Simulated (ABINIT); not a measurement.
# A GW chain in ABINIT: InP (F-43m)

Wanted: ground state, empty states, screening and self-energy for InP (F-43m).

Method: LDA and many-body steps on it, plane waves, in ABINIT 10.8.3.

This is a report of a sequence of runs, with most program output left out.

## Step 1: Starting point

It takes space group F-43m (No. 216, cubic). The conventional cell has a = 5.869 Å, b = 5.869 Å, c = 5.869 Å, α = 90.00°, β = 90.00°, γ = 90.00°. In has 4 P at 2.54 Å nearest. Nearest to P lie 4 In at 2.54 Å. Farther neighbours are not listed.

The cell and positions come from the Crystallography Open Database and are kept as given unless a step says otherwise.

## Step 2: Ground state

This step: ABINIT 10.8.3; DFT, LDA, plane waves, norm-conserving pseudopotentials.

The ground-state density comes first.

The input, run.abi:

```
acell 3*1.0 Angstrom
rprim 
  -0.000000000000 2.934350000000 2.934350000000
  2.934350000000 -0.000000000000 2.934350000000
  2.934350000000 2.934350000000 -0.000000000000
ntypat 2
znucl 49 15
natom 2
typat 1 2
xred 
  0.000000000000 0.000000000000 0.000000000000
  0.250000000000 0.250000000000 0.250000000000
pp_dirpath "pseudos"
pseudos "In.upf, P.upf"
ecut 33
ngkpt 6 6 6
nshiftk 1
shiftk 0 0 0
kptopt 1
chksymbreak 0
nband 18
occopt 1
tolvrs 1e-10
nstep 60
prtwf 0
indata_prefix "in"
outdata_prefix "out"
tmpdata_prefix "tmp"
```

Started as:

```console
OMP_NUM_THREADS=1 mpirun -n 4 abinit run.abi > log
```

Elapsed: 14 s, on 4 MPI ranks of Arm Neoverse V1, shared host; peak memory 0.31 GiB.

Numbers from this step:

| Property | Result |
| --- | --- |
| total energy | -5614.2035 eV |
| gap | 0.4574 eV |
| k of the valence top | 0, 0, 0 |
| k of the conduction bottom | 0, 0, 0 |
| least direct gap | 0.4574 eV |
| pressure | -5.529 GPa |

The gap is direct, at Γ.

The cutoff was set for levels, not for stress, so the pressure can be off by some GPa.

## Step 3: Bands along the symmetry lines

Levels along a band path, at the cheap level, show where the edges lie and whether the meshes to come will hold them.

The input, run.abi:

```
acell 3*1.0 Angstrom
rprim 
  -0.000000000000 2.934350000000 2.934350000000
  2.934350000000 -0.000000000000 2.934350000000
  2.934350000000 2.934350000000 -0.000000000000
ntypat 2
znucl 49 15
natom 2
typat 1 2
xred 
  0.000000000000 0.000000000000 0.000000000000
  0.250000000000 0.250000000000 0.250000000000
pp_dirpath "pseudos"
pseudos "In.upf, P.upf"
ecut 33
iscf -2
irdden 1
kptopt 0
nkpt 50
kpt 
  0.00000000 0.00000000 0.00000000
  -0.06250000 -0.06250000 0.00000000
  -0.12500000 -0.12500000 0.00000000
  -0.18750000 -0.18750000 0.00000000
  -0.25000000 -0.25000000 0.00000000
  -0.31250000 -0.31250000 0.00000000
  -0.37500000 -0.37500000 0.00000000
  -0.43750000 -0.43750000 0.00000000
  -0.50000000 -0.50000000 0.00000000
  -0.48437500 -0.48437500 0.03125000
  -0.46875000 -0.46875000 0.06250000
  -0.45312500 -0.45312500 0.09375000
  -0.43750000 -0.43750000 0.12500000
  -0.42187500 -0.42187500 0.15625000
  -0.40625000 -0.40625000 0.18750000
  -0.39062500 -0.39062500 0.21875000
  -0.37500000 -0.37500000 0.25000000
  -0.37500000 0.00000000 0.37500000
  -0.32812500 0.00000000 0.32812500
  -0.28125000 0.00000000 0.28125000
  -0.23437500 0.00000000 0.23437500
  -0.18750000 0.00000000 0.18750000
  -0.14062500 0.00000000 0.14062500
  -0.09375000 0.00000000 0.09375000
  -0.04687500 0.00000000 0.04687500
  0.00000000 0.00000000 0.00000000
  0.00000000 0.00000000 0.06250000
  0.00000000 0.00000000 0.12500000
  0.00000000 0.00000000 0.18750000
  0.00000000 0.00000000 0.25000000
  0.00000000 0.00000000 0.31250000
  0.00000000 0.00000000 0.37500000
  0.00000000 0.00000000 0.43750000
  -0.00000000 -0.00000000 0.50000000
  -0.06250000 -0.03125000 0.46875000
  -0.12500000 -0.06250000 0.43750000
  -0.18750000 -0.09375000 0.40625000
  -0.25000000 -0.12500000 0.37500000
  -0.31250000 -0.15625000 0.34375000
  -0.37500000 -0.18750000 0.31250000
  -0.43750000 -0.21875000 0.28125000
  -0.50000000 -0.25000000 0.25000000
  -0.50000000 -0.28125000 0.21875000
  -0.50000000 -0.31250000 0.18750000
  -0.50000000 -0.34375000 0.15625000
  -0.50000000 -0.37500000 0.12500000
  -0.50000000 -0.40625000 0.09375000
  -0.50000000 -0.43750000 0.06250000
  -0.50000000 -0.46875000 0.03125000
  -0.50000000 -0.50000000 0.00000000
istwfk *1
nband 23
nbdbuf 5
tolwfr 1e-07
nstep 50
prtwf 0
prtvol 0
indata_prefix "in"
outdata_prefix "out"
tmpdata_prefix "tmp"
```

The job ended after 18 s (4 MPI ranks; peak memory 0.31 GiB; 72 s of CPU time).

Numbers from this step:

```yaml
gap: 0.4574 eV
k_of_the_valence_top: 0, 0, 0
k_of_the_conduction_bottom: 0, 0, 0
least_direct_gap: 0.4574 eV
```

The gap is 0.457 eV, as in the run before at this level.

The electronic bands at the labelled points (eV, zero at the top of the highest filled band):

```
    point  band 10  band 11  band 12  band 13  band 14  band 15  band 16  band 17
        Γ   -11.53     0.00     0.00     0.00     0.46     3.96     3.96     3.96
  halfway   -10.63    -3.43    -1.43    -1.43     2.32     2.97     6.25     6.25
        X    -9.13    -5.86    -2.35    -2.35     1.60     2.12     8.97     9.39
  halfway    -9.11    -5.82    -2.78    -2.25     1.88     2.73     8.20     8.57
        U    -9.14    -5.72    -3.35    -1.96     2.20     4.26     7.37     7.40
jump to K    -9.14    -5.72    -3.35    -1.96     2.20     4.26     7.37     7.40
  halfway   -10.54    -3.88    -2.05    -0.58     2.66     4.53     4.87     5.08
        Γ   -11.53     0.00     0.00     0.00     0.46     3.96     3.96     3.96
  halfway   -10.85    -3.52    -0.57    -0.57     1.60     4.67     4.67     5.16
        L    -9.79    -5.82    -0.98    -0.98     1.30     4.70     4.70     6.90
  halfway    -9.47    -5.64    -2.74    -1.66     3.02     4.05     5.76     7.07
        W    -9.05    -5.71    -2.99    -2.96     4.18     4.25     5.39     6.05
  halfway    -9.09    -5.79    -2.69    -2.68     2.54     2.96     7.51     7.57
        X    -9.13    -5.86    -2.35    -2.35     1.60     2.12     8.97     9.39
```

## Step 4: Empty states on the mesh, 4×4×4 mesh, 1303 bands

The sums over transitions need many empty states on a uniform mesh; this step solves for them.

The input, run.abi:

```
acell 3*1.0 Angstrom
rprim 
  -0.000000000000 2.934350000000 2.934350000000
  2.934350000000 -0.000000000000 2.934350000000
  2.934350000000 2.934350000000 -0.000000000000
ntypat 2
znucl 49 15
natom 2
typat 1 2
xred 
  0.000000000000 0.000000000000 0.000000000000
  0.250000000000 0.250000000000 0.250000000000
pp_dirpath "pseudos"
pseudos "In.upf, P.upf"
ecut 33
ngkpt 4 4 4
nshiftk 1
shiftk 0 0 0
kptopt 1
chksymbreak 0
irdden 1
istwfk *1
nband 1303
prtvol 0
optdriver 6
gwr_task "HDIAGO"
paral_kgb 0
occopt 1
indata_prefix "in"
outdata_prefix "out"
tmpdata_prefix "tmp"
```

Wall time 76 s (4 MPI ranks); peak memory 2.5 GiB.

Numbers from this step:

```yaml
gap: 0.4573 eV
k_of_the_valence_top: 0, 0, 0
k_of_the_conduction_bottom: 0, 0, 0
least_direct_gap: 0.4573 eV
k_points_computed: 8
lowest_point_of_the_top_converged_band_above_the_valence_top: 485.0951 eV
```

On this mesh the gap is 0.457 eV.

## Step 5: Screening, 4×4×4 mesh, 609 bands, screening to 359.2 eV

The RPA dielectric matrix is built and inverted for each q.

This step: RPA screening on LDA, plane waves, norm-conserving pseudopotentials.

Edit run.abi of step 4 so:

```diff
@@ -20,10 +20,11 @@
 chksymbreak 0
-irdden 1
 istwfk *1
-nband 1303
-prtvol 0
-optdriver 6
-gwr_task "HDIAGO"
-paral_kgb 0
 occopt 1
+irdwfk 1
+optdriver 3
+nband 609
+ecuteps 13.2
+inclvkb 2
+awtr 1
+symchi 1
 indata_prefix "in"
```

The job ended after 17 min (4 MPI ranks; peak memory 4.5 GiB).

This step gave:

```
ε∞ with local fields, on this mesh, along the program's q direction : 125.3
the same without local fields                                       : 133.1
plasma frequency                                                    : 26.64 eV
plane waves in the screening matrix                                 : 749
```

Local fields lower ε∞ by 6 %. The value itself is an artefact of the mesh, where one narrow direct gap carries too much weight.

## Step 6: Self-energy, 4×4×4 mesh, 609 bands, screening to 359.2 eV

The self-energy is evaluated for the states that the input lists, and the levels follow from it, in one-shot runs by the linearised quasiparticle equation.

This step: G0W0 on LDA, plane waves, norm-conserving pseudopotentials.

Edit run.abi of step 5 so:

```diff
@@ -23,8 +23,19 @@
 irdwfk 1
-optdriver 3
+optdriver 4
 nband 609
+gwcalctyp 0
+ecutsigx 33
+symsigma 1
+nkptgw 3
+kptgw 
+  0.0000000000 0.0000000000 0.0000000000
+  0.5000000000 0.0000000000 0.0000000000
+  0.5000000000 0.5000000000 0.0000000000
+bdgw 
+  11 17
+  12 16
+  12 15
 ecuteps 13.2
-inclvkb 2
-awtr 1
-symchi 1
+irdscr 1
+ppmodel 1
 indata_prefix "in"
```

Wall time 12 min (4 MPI ranks); peak memory 5.2 GiB.

Numbers from this step:

```yaml
g0w0_gap_on_the_points_computed: 1.31 eV
starting_gap_on_the_mesh: 0.4573 eV
k_of_the_valence_top: 0, 0, 0
k_of_the_conduction_bottom: 0, 0, 0
z_at_the_valence_top: 0.774
z_at_the_conduction_bottom: 0.788
least_direct_g0w0_gap_on_the_computed_points: 1.31 eV
```

The gap on the mesh goes from 0.46 eV to 1.31 eV, a correction of +0.85 eV.

Limits: finite bands, cutoff and mesh; no spin-orbit coupling; coarse k mesh. v1 is the top filled band, c1 the lowest empty one. Levels before and after the correction, in eV, zero at the valence-band top of each column:

```
           conduction bottom  valence top
Kohn-Sham               0.46         0.00
     G0W0               1.31         0.00
```

```
             level  energy (eV)
Kohn-Sham  Γ v3-v1        0.000
Kohn-Sham     Γ c1        0.457
Kohn-Sham  Γ c2-c4        3.957
     G0W0  Γ v3-v1        0.000
     G0W0     Γ c1        1.310
     G0W0  Γ c2-c4        4.971
```

## Step 7: Where the time went

Times are wall times on 4 MPI ranks of Arm Neoverse V1, shared host, good to a factor of about two.

```
                          step    time  share  memory (GiB)
                  ground state    14 s    1 %          0.31
bands along the symmetry lines    18 s    1 %          0.31
      empty states on the mesh    76 s    4 %           2.5
                     screening  17 min   55 %           4.5
                   self-energy  12 min   39 %           5.2
```

## Step 8: Results

| Item | Value |
| --- | --- |
| LDA gap | 0.46 eV, direct |
| G0W0 gap on the mesh | 1.31 eV |
| GW settings | 4×4×4 mesh, 609 bands, screening to 359.2 eV, Godby-Needs plasmon pole |
| known limits | not at the basis limit; screening runs away on this mesh; no spin-orbit coupling; coarse k mesh |

**Reading.** G0W0 moves the gap on the mesh from 0.46 eV to 1.31 eV (+0.85 eV), with Z of 0.77 and 0.79 at the edges. Local fields lower the RPA ε∞ on this mesh from 133.15 to 125.28; a Γ-centred mesh this coarse tends to raise both, most where the direct gap is narrow, while a short band sum lowers them. Only 3 of the mesh's irreducible points were corrected, so a valley elsewhere could overtake. Bands and cutoff are finite, so the gap is not at the basis limit. The miss can reach some tenths of an eV and take either sign; the mesh is an error of its own. In the G0W0 run levels were corrected at 3 k points alone, so a gap called «on the mesh» is the least over those, and an edge elsewhere would be missed. The 4×4×4 mesh is coarse for this cell, which bears on the long-range parts of exchange and screening. On this mesh the RPA ε∞ passes 90, more than nearly any semiconductor shows; a coarse mesh does this where one point with a narrow direct gap carries much weight. The screening is then too strong, and the G0W0 gap should not be taken as the material's. The many-body steps are scalar-relativistic: spin-orbit coupling is not in them.

[Paths, hosts, dates, memory and timing lines, banners, echoed tables and standing remarks are left out of the program output.]

[Logs are printed without paths, hosts, clocks, repeated set-up lines and the standing remarks that a program may print on its own settings, such as how far it seeks lower states.]

[Runs of the session that timed out or met a known fault of the program may be left out.]

[Hosts, paths, dates, database ids (printed as entryN), source tags and the programs' standing remarks are cut or masked in the printed files.]

[G0W0 gaps are taken among the corrected bands and points alone; a level outside them can change the order at an edge.]

[Where the unnamed code stands beside ABINIT at settings called matched, ABINIT's density can come from a denser mesh and the files from another edition; pairs whose starting gaps differed by over 0.03 eV were left out, so agreement reads better than it is.]
